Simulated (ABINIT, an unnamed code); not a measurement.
# RbBH4 (F-43m): one start, several treatments of the self-energy, part 2 of 2

Aim: compare treatments of exchange, screening and correlation for the gap of RbBH4 (F-43m).

ABINIT 10.8.3.22 (patched build); PBEsol and many-body steps on it, plane waves. Known limits of the many-body steps: not at the basis limit; no spin-orbit coupling; coarse k mesh.

So far. Step 5 (G0W0, von der Linden-Horsch plasmon pole): Against G0W0 in ABINIT (2×2×2 mesh, 62 bands, screening to 114.3 eV, Godby-Needs plasmon pole), the gap moves by +0.164 eV. Step 6 (G0W0, Engel-Farid plasmon pole): Against G0W0 in ABINIT (2×2×2 mesh, 62 bands, screening to 114.3 eV, Godby-Needs plasmon pole), the gap moves by +0.080 eV.

## Step 7: One-shot COHSEX

This step: one-shot COHSEX on PBEsol, plane waves, norm-conserving pseudopotentials.

Contents of run.abi:

```
acell 3*1.0 Angstrom
rprim 
  -0.000000000000 3.453240220000 3.453240220000
  3.453240220000 -0.000000000000 3.453240220000
  3.453240220000 3.453240220000 -0.000000000000
ntypat 3
znucl 37 5 1
natom 6
typat 1 2 3 3 3 3
xred 
  0.000000000000 0.000000000000 0.000000000000
  0.500000000000 0.500000000000 0.500000000000
  0.602415200000 0.602415200000 0.602415200000
  0.192754400000 0.602415200000 0.602415200000
  0.602415200000 0.602415200000 0.192754400000
  0.602415200000 0.192754400000 0.602415200000
pp_dirpath "pseudos"
pseudos "Rb.upf, B.upf, H.upf"
ecut 34
ngkpt 2 2 2
nshiftk 1
shiftk 0 0 0
kptopt 1
chksymbreak 0
istwfk *1
occopt 1
irdwfk 1
optdriver 4
nband 62
gwcalctyp 7
ecutsigx 34
symsigma 1
nkptgw 2
kptgw 
  0.0000000000 0.0000000000 0.0000000000
  0.5000000000 0.5000000000 0.0000000000
bdgw 
  6 12
  7 10
ecuteps 4.2
irdscr 1
indata_prefix "in"
outdata_prefix "out"
tmpdata_prefix "tmp"
```

On the command line:

```console
$ abinit run.abi > log
```

Numbers of over 12 decimals in the logs are rounded to 6 here.

Log:

```text
.Version 10.8.3.22 of ABINIT. v10.8.2 released Aug 2026.

 Symmetries : space group F-4 3 m (#216); Bravais cF (face-center cubic)
[... echo of the input left out ...]
== DATASET  1 ==================================================================
-   mpi_nproc: 1, omp_nthreads: -1 (-1 if OMP is not activated)

--- !DatasetInfo
iteration_state: {dtset: 1, }
dimensions: {natom: 6, nkpt: 3, mband: 62, nsppol: 1, nspinor: 1, nspden: 1, mpw: 5290, }
cutoff_energies: {ecut:  34.0, pawecutdg:  -1.0, }
[...]
Band     E0 <VxcDFT>   SigX SigC(E0)      Z dSigC/dE  Sig(E)    E-E0       E
[...]
9   3.133  -6.780  -2.852  -3.409   1.000   0.000  -6.261   0.520   3.653
       10   5.481  -7.575  -3.010  -3.868   1.000   0.000  -6.878   0.697   6.178

== END DATASET(S) ==============================================================
================================================================================

 -outvars: echo values of variables after computation  --------
           etotal      0.0000000000E+00
            nband          62
             nkpt           3
          spgroup         216
 [... the other variables as echoed above ...]

 Calculation completed.
```

Numbers from this step:

```
quasiparticle gap on the points computed              : 10.14 eV
starting gap on the mesh                              : 5.909 eV
k of the valence top                                  : 0, 0, 0
k of the conduction bottom                            : 0.5, 0.5, 0
least direct quasiparticle gap on the computed points : 10.23 eV
```

Against G0W0 in ABINIT (2×2×2 mesh, 62 bands, screening to 114.3 eV, Godby-Needs plasmon pole), the gap moves by +1.520 eV.

## Step 8: One-shot Hartree-Fock

This step: one-shot Hartree-Fock on PBEsol, plane waves, norm-conserving pseudopotentials.

run.abi, as its differences from that of step 7:

```diff
@@ -28,4 +28,4 @@
 optdriver 4
-nband 62
-gwcalctyp 7
+nband 12
+gwcalctyp 5
 ecutsigx 34
@@ -39,4 +39,4 @@
   7 10
-ecuteps 4.2
-irdscr 1
+ixc_sigma 40
+fftgw 31
 indata_prefix "in"
```

On the command line:

```console
$ abinit run.abi > log
```

Log:

```text
.Version 10.8.3.22 of ABINIT. v10.8.2 released Aug 2026.

 Symmetries : space group F-4 3 m (#216); Bravais cF (face-center cubic)
[... echo of the input left out ...]
== DATASET  1 ==================================================================
-   mpi_nproc: 1, omp_nthreads: -1 (-1 if OMP is not activated)

--- !DatasetInfo
iteration_state: {dtset: 1, }
dimensions: {natom: 6, nkpt: 3, mband: 12, nsppol: 1, nspinor: 1, nspden: 1, mpw: 5290, }
cutoff_energies: {ecut:  34.0, pawecutdg:  -1.0, }
[...]
Band     E0 <VxcDFT>   SigX SigC(E0)      Z dSigC/dE  Sig(E)    E-E0       E
[...]
9   3.133  -6.780  -2.852   0.000   1.000   0.000  -2.852   3.928   7.061
       10   5.481  -7.575  -3.010   0.000   1.000   0.000  -3.010   4.565  10.046

== END DATASET(S) ==============================================================
================================================================================

 -outvars: echo values of variables after computation  --------
           etotal      0.0000000000E+00
            nband          12
             nkpt           3
          spgroup         216
 [... the other variables as echoed above ...]

 Calculation completed.
```

This step gave:

- quasiparticle gap on the points computed: 13.68 eV
- starting gap on the mesh: 5.909 eV
- k of the valence top: 0, 0, 0
- k of the conduction bottom: 0.5, 0.5, 0
- least direct quasiparticle gap on the computed points: 13.77 eV

Against G0W0 in ABINIT (2×2×2 mesh, 62 bands, screening to 114.3 eV, Godby-Needs plasmon pole), the gap moves by +5.068 eV.

## Step 9: Screening, 2×2×2 mesh, 62 bands, screening to 114.3 eV

This step: RPA screening on PBEsol, plane waves, norm-conserving pseudopotentials.

run.abi, as its differences from that of step 8:

```diff
@@ -27,16 +27,14 @@
 irdwfk 1
-optdriver 4
-nband 12
-gwcalctyp 5
-ecutsigx 34
-symsigma 1
-nkptgw 2
-kptgw 
-  0.0000000000 0.0000000000 0.0000000000
-  0.5000000000 0.5000000000 0.0000000000
-bdgw 
-  6 12
-  7 10
-ixc_sigma 40
-fftgw 31
+optdriver 3
+nband 62
+ecuteps 4.2
+inclvkb 2
+awtr 1
+symchi 1
+gwcalctyp 2
+nfreqre 16
+freqremax 40 eV
+nfreqim 8
+spmeth 1
+nomegasf 120
 indata_prefix "in"
```

On the command line:

```console
$ abinit run.abi > log
```

Log:

```text
.Version 10.8.3.22 of ABINIT. v10.8.2 released Aug 2026.

 Symmetries : space group F-4 3 m (#216); Bravais cF (face-center cubic)
[... echo of the input left out ...]
== DATASET  1 ==================================================================
-   mpi_nproc: 1, omp_nthreads: -1 (-1 if OMP is not activated)

--- !DatasetInfo
iteration_state: {dtset: 1, }
dimensions: {natom: 6, nkpt: 3, mband: 62, nsppol: 1, nspinor: 1, nspden: 1, mpw: 5290, }
cutoff_energies: {ecut:  34.0, pawecutdg:  -1.0, }
electrons: {nelect:   1.60000000E+01, charge:   0.00000000E+00, occopt:   1.00000000E+00, tsmear:   1.00000000E-02, }

 SCREENING: Calculation of the susceptibility and dielectric matrices

 Based on a program developped by R.W. Godby, V. Olevano, G. Onida, and L. Reining.
 Incorporated in ABINIT by V. Olevano, G.-M. Rignanese, and M. Torrent.
.Using double precision arithmetic ; gwpc =  8

[... cell and pseudopotentials left out ...]
--------------------------------------------------------------------------------

 ==== K-mesh for the wavefunctions ====
 Number of points in the irreducible wedge :     3
[... list of points left out ...]
 Together with 24 symmetry operations and time-reversal symmetry
 yields     8 points in the full Brillouin Zone.

 ==== Q-mesh for the screening function ====
 Number of points in the irreducible wedge :     3
[... list of points left out ...]
 Together with 24 symmetry operations and time-reversal symmetry
 yields     8 points in the full Brillouin Zone.

 setmesh: FFT mesh size selected  =    36x   36x   36
          total number of points  =        46656

 vcoul_init : cutoff-mode = AUXILIARY_FUNCTION
 q-points for optical limit:   1
     1)      0.000010    0.000020    0.000030

- screening: taking advantage of time-reversal symmetry
- Maximum band index for partially occupied states nbvw = 8
- Remaining bands to be divided among processors   nbcw = 54
- Number of bands treated by each node ~54

 Number of electrons calculated from density =   16.0000; Expected =   16.0000
 average of density, n =  0.028788
 r_s =    2.0241
 omega_plasma =   16.3667 [eV]

 calculating chi0 at frequencies [eV] :
  1    0.000000E+00    0.000000E+00
  2    2.666667E+00    0.000000E+00
  3    5.333333E+00    0.000000E+00
[...]
23    0.000000E+00    4.168323E+01
 24    0.000000E+00    5.869044E+01

--------------------------------------------------------------------------------
  q-point number  1        q = ( 0.000000, 0.000000, 0.000000) [r.l.u.]
--------------------------------------------------------------------------------
[... chi0 elements left out ...]
  [... further frequencies ...]

 No. of calculated frequencies >  15, stop printing
 For q-point:  0.000010 0.000020 0.000030
  dielectric constant =   2.3311
  dielectric constant without local fields =   2.6856

  Average fulfillment of the sum rule on Im[epsilon] for q-point    1 :     68.38  [%]
[... wings left out ...]
  q-point number  2        q = ( 0.500000, 0.000000, 0.000000) [r.l.u.]
--------------------------------------------------------------------------------
[... chi0 elements left out ...]
  [... further frequencies ...]

 No. of calculated frequencies >  15, stop printing
  Average fulfillment of the sum rule on Im[epsilon] for q-point    2 :     77.72  [%]

 [... 1 further q-points ...]
```

Numbers from this step:

- ε∞ with local fields, on this mesh, along the program's q direction: 2.331
- the same without local fields: 2.686
- plasma frequency: 16.37 eV
- plane waves in the screening matrix: 259

## Step 10: G0W0, contour deformation

This step: G0W0 on PBEsol, plane waves, norm-conserving pseudopotentials.

run.abi, as its differences from that of step 9:

```diff
@@ -27,14 +27,16 @@
 irdwfk 1
-optdriver 3
+optdriver 4
 nband 62
+gwcalctyp 2
+ecutsigx 34
+symsigma 1
+nkptgw 2
+kptgw 
+  0.0000000000 0.0000000000 0.0000000000
+  0.5000000000 0.5000000000 0.0000000000
+bdgw 
+  6 12
+  7 10
 ecuteps 4.2
-inclvkb 2
-awtr 1
-symchi 1
-gwcalctyp 2
-nfreqre 16
-freqremax 40 eV
-nfreqim 8
-spmeth 1
-nomegasf 120
+irdscr 1
 indata_prefix "in"
```

On the command line:

```console
$ abinit run.abi > log
```

Log:

```text
.Version 10.8.3.22 of ABINIT. v10.8.2 released Aug 2026.

 Symmetries : space group F-4 3 m (#216); Bravais cF (face-center cubic)
[... echo of the input left out ...]
== DATASET  1 ==================================================================
-   mpi_nproc: 1, omp_nthreads: -1 (-1 if OMP is not activated)

--- !DatasetInfo
iteration_state: {dtset: 1, }
dimensions: {natom: 6, nkpt: 3, mband: 62, nsppol: 1, nspinor: 1, nspden: 1, mpw: 5290, }
cutoff_energies: {ecut:  34.0, pawecutdg:  -1.0, }
[...]
Band     E0 <VxcDFT>   SigX SigC(E0)      Z dSigC/dE  Sig(E)    E-E0       E
[...]
10   5.481  -7.575  -3.010  -2.799   0.866  -0.155  -6.046   1.529   7.010
       10   0.000   0.000   0.000  -0.000   0.000   0.000  -0.000  -0.000  -0.000

== END DATASET(S) ==============================================================
================================================================================

 -outvars: echo values of variables after computation  --------
           etotal      0.0000000000E+00
            nband          62
             nkpt           3
          spgroup         216
 [... the other variables as echoed above ...]

 Calculation completed.
```

This step gave:

- G0W0 gap on the points computed: 8.606 eV
- starting gap on the mesh: 5.909 eV
- k of the valence top: 0, 0, 0
- k of the conduction bottom: 0.5, 0.5, 0
- least direct G0W0 gap on the computed points: 8.716 eV

Against G0W0 in ABINIT (2×2×2 mesh, 62 bands, screening to 114.3 eV, Godby-Needs plasmon pole), the gap moves by −0.011 eV.

## Step 11: Side by side

| run | mesh | bands | screening cutoff (eV) | DFT gap (eV) | gap on the mesh (eV) | direct (eV) | ε∞ used |
| --- | --- | --- | --- | --- | --- | --- | --- |
| G0W0, Godby-Needs plasmon pole | 2×2×2 | 62 | 114.3 | 5.909 | 8.617 | 8.728 | 2.33 |
| G0W0, von der Linden-Horsch plasmon pole | 2×2×2 | 62 | 114.3 | 5.909 | 8.781 | 8.894 | 2.33 |
| G0W0, Engel-Farid plasmon pole | 2×2×2 | 62 | 114.3 | 5.909 | 8.697 | 8.809 | 2.33 |
| one-shot COHSEX | 2×2×2 | 62 | 114.3 | 5.909 | 10.137 | 10.227 | 2.33 |
| one-shot Hartree-Fock | 2×2×2 | - | - | 5.909 | 13.685 | 13.767 | - |
| G0W0, contour deformation | 2×2×2 | 62 | 114.3 | 5.909 | 8.606 | 8.716 | 2.33 |

## Step 12: Results

* G0W0, Godby-Needs plasmon pole: 8.617 eV
* G0W0, von der Linden-Horsch plasmon pole: 8.781 eV
* G0W0, Engel-Farid plasmon pole: 8.697 eV
* one-shot COHSEX: 10.137 eV
* one-shot Hartree-Fock: 13.685 eV
* G0W0, contour deformation: 8.606 eV
* known limits: not at the basis limit; no spin-orbit coupling; coarse k mesh

G0W0, von der Linden-Horsch plasmon pole: +0.164 eV against G0W0, Godby-Needs plasmon pole. G0W0, Engel-Farid plasmon pole: +0.080 eV against G0W0, Godby-Needs plasmon pole. One-shot COHSEX: +1.520 eV against G0W0, Godby-Needs plasmon pole. One-shot Hartree-Fock: +5.068 eV against G0W0, Godby-Needs plasmon pole. G0W0, contour deformation: −0.011 eV against G0W0, Godby-Needs plasmon pole. Bare exchange alone opens the gap to 13.68 eV; against G0W0, correlation takes back 5.07 eV. Static COHSEX lies above G0W0: it lacks the factor Z and overstates the Coulomb hole of the filled states. Bands and cutoff are finite, so the gap is not at the basis limit. The miss can reach some tenths of an eV and take either sign; the mesh is an error of its own. In the G0W0 runs levels were corrected at 2 k points alone, so a gap called «on the mesh» is the least over those, and an edge elsewhere would be missed. The 2×2×2 mesh is coarse for this cell, which bears on the long-range parts of exchange and screening. The many-body steps are scalar-relativistic: spin-orbit coupling is not in them.

[Paths, hosts, dates, memory and timing lines, banners, echoed tables and standing remarks are left out of the program output.]

[Logs are printed without paths, hosts, clocks, repeated set-up lines and the standing remarks that a program may print on its own settings, such as how far it seeks lower states.]

[Runs of the session that timed out or met a known fault of the program may be left out.]

[Hosts, paths, dates, database ids (printed as entryN), source tags and the programs' standing remarks are cut or masked in the printed files.]

[G0W0 gaps are taken among the corrected bands and points alone; a level outside them can change the order at an edge.]

[Where the unnamed code stands beside ABINIT at settings called matched, ABINIT's density can come from a denser mesh and the files from another edition; pairs whose starting gaps differed by over 0.03 eV were left out, so agreement reads better than it is.]
